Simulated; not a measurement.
## EuMg2Sb2: which magnetic order is lowest: cost of one run

PBE with U = 6 eV on Eu f; plane-wave spin-polarised DFT, collinear, PAW, self-consistent single point; PAW set soft_1. The cell holds 10 atoms.

The cell is doubled to 10 atoms to hold this order.

Contents of input.yaml:

```yaml
crystal:
  lattice:
    - [4.695, 0.0, 0.0]
    - [-4.695, 8.1319785416, 0.0]
    - [0.0, 0.0, 7.724]
  atoms:
    - { symbol: Eu, position: [0.0, 0.0, 0.0], spin: 7.0 }
    - { symbol: Eu, position: [0.0, 0.5, 0.0], spin: -7.0 }
    - { symbol: Mg, position: [0.3333333333, 0.3333333334, 0.6308] }
    - { symbol: Mg, position: [0.3333333333, 0.8333333333, 0.6308] }
    - { symbol: Mg, position: [0.6666666667, 0.1666666666, 0.3692] }
    - { symbol: Mg, position: [0.6666666667, 0.6666666666, 0.3692] }
    - { symbol: Sb, position: [0.6666666667, 0.1666666666, 0.7471] }
    - { symbol: Sb, position: [0.6666666667, 0.6666666666, 0.7471] }
    - { symbol: Sb, position: [0.3333333333, 0.3333333334, 0.2529] }
    - { symbol: Sb, position: [0.3333333333, 0.8333333333, 0.2529] }
magnetization:
  spin_polarized: true
kpoints:
  mp_grid: { grid: [8, 4, 4] }
hamiltonian:
  xc: pbe
  hubbard:
    sites: [{ species: Eu, l: f, u_eff: 6.0 }]
    projectors: ortho-atomic
  pseudopotentials: { kind: paw, paw: { folder: soft_1 } }
scf:
  occupations: { method: fermi_dirac, width: 0.05 }
  lower_state_search: "off"
checkpoint:
  write: ground.run
  compress: false
  write_wavefunctions: false
  write_every: 100000
```

Run with:

```
> dft run input.yaml --threads 4 --pin off --max-ram 8192MiB --backend cpu --events-out ev --progress --plain --runs-dir out
```

The cutoff in use is 420 eV. For reference, a run of the same kind (5 atoms, 35 k-points, 45 bands, 2,875 plane waves and two spins; 12 SCF cycles) took 17 s and 0.79 GiB on the same hardware.

What time and memory should one allow on 4 threads of Intel Xeon Platinum 8259CL at 2.50GHz (Skylake/Cascade Lake), shared host?

A cutoff of 420 eV is a sphere of radius 10.5 Å⁻¹, so a cell of 295 Å³ holds about V·G³/6π² = 5,763 plane waves. Symmetry cuts the 8×4×4 mesh from 128 to 46 points. The run has 46 k-points, 89 bands, 5,761 plane waves and two spins. Taking the work of a cycle as k-points × spins × bands × plane waves, that is 5.2 times the reference, or 88 s at the reference's 12 cycles. The run needed 13 SCF cycles, which makes it about 95 s. One copy of the wavefunctions takes 0.7 GiB at 16 bytes a coefficient, against 0.13 GiB in the reference; grids, projectors and work arrays come on top. Measured: about 64 s, with a peak of 2.3 GiB. The run was quicker than this simple count says.

[Logs and program files are shortened in this print: banners, set-up blocks, solver, clock and traceback lines can be left out without a mark of their own.]

[Logs are printed without paths, hosts, clocks, repeated set-up lines and the standing remarks that a program may print on its own settings, such as how far it seeks lower states.]

[Hosts, paths, dates, database ids (printed as entryN), source tags and the programs' standing remarks are cut or masked in the printed files.]

[Where a cell is said to come from a database of computed structures, the database is the Materials Project.]
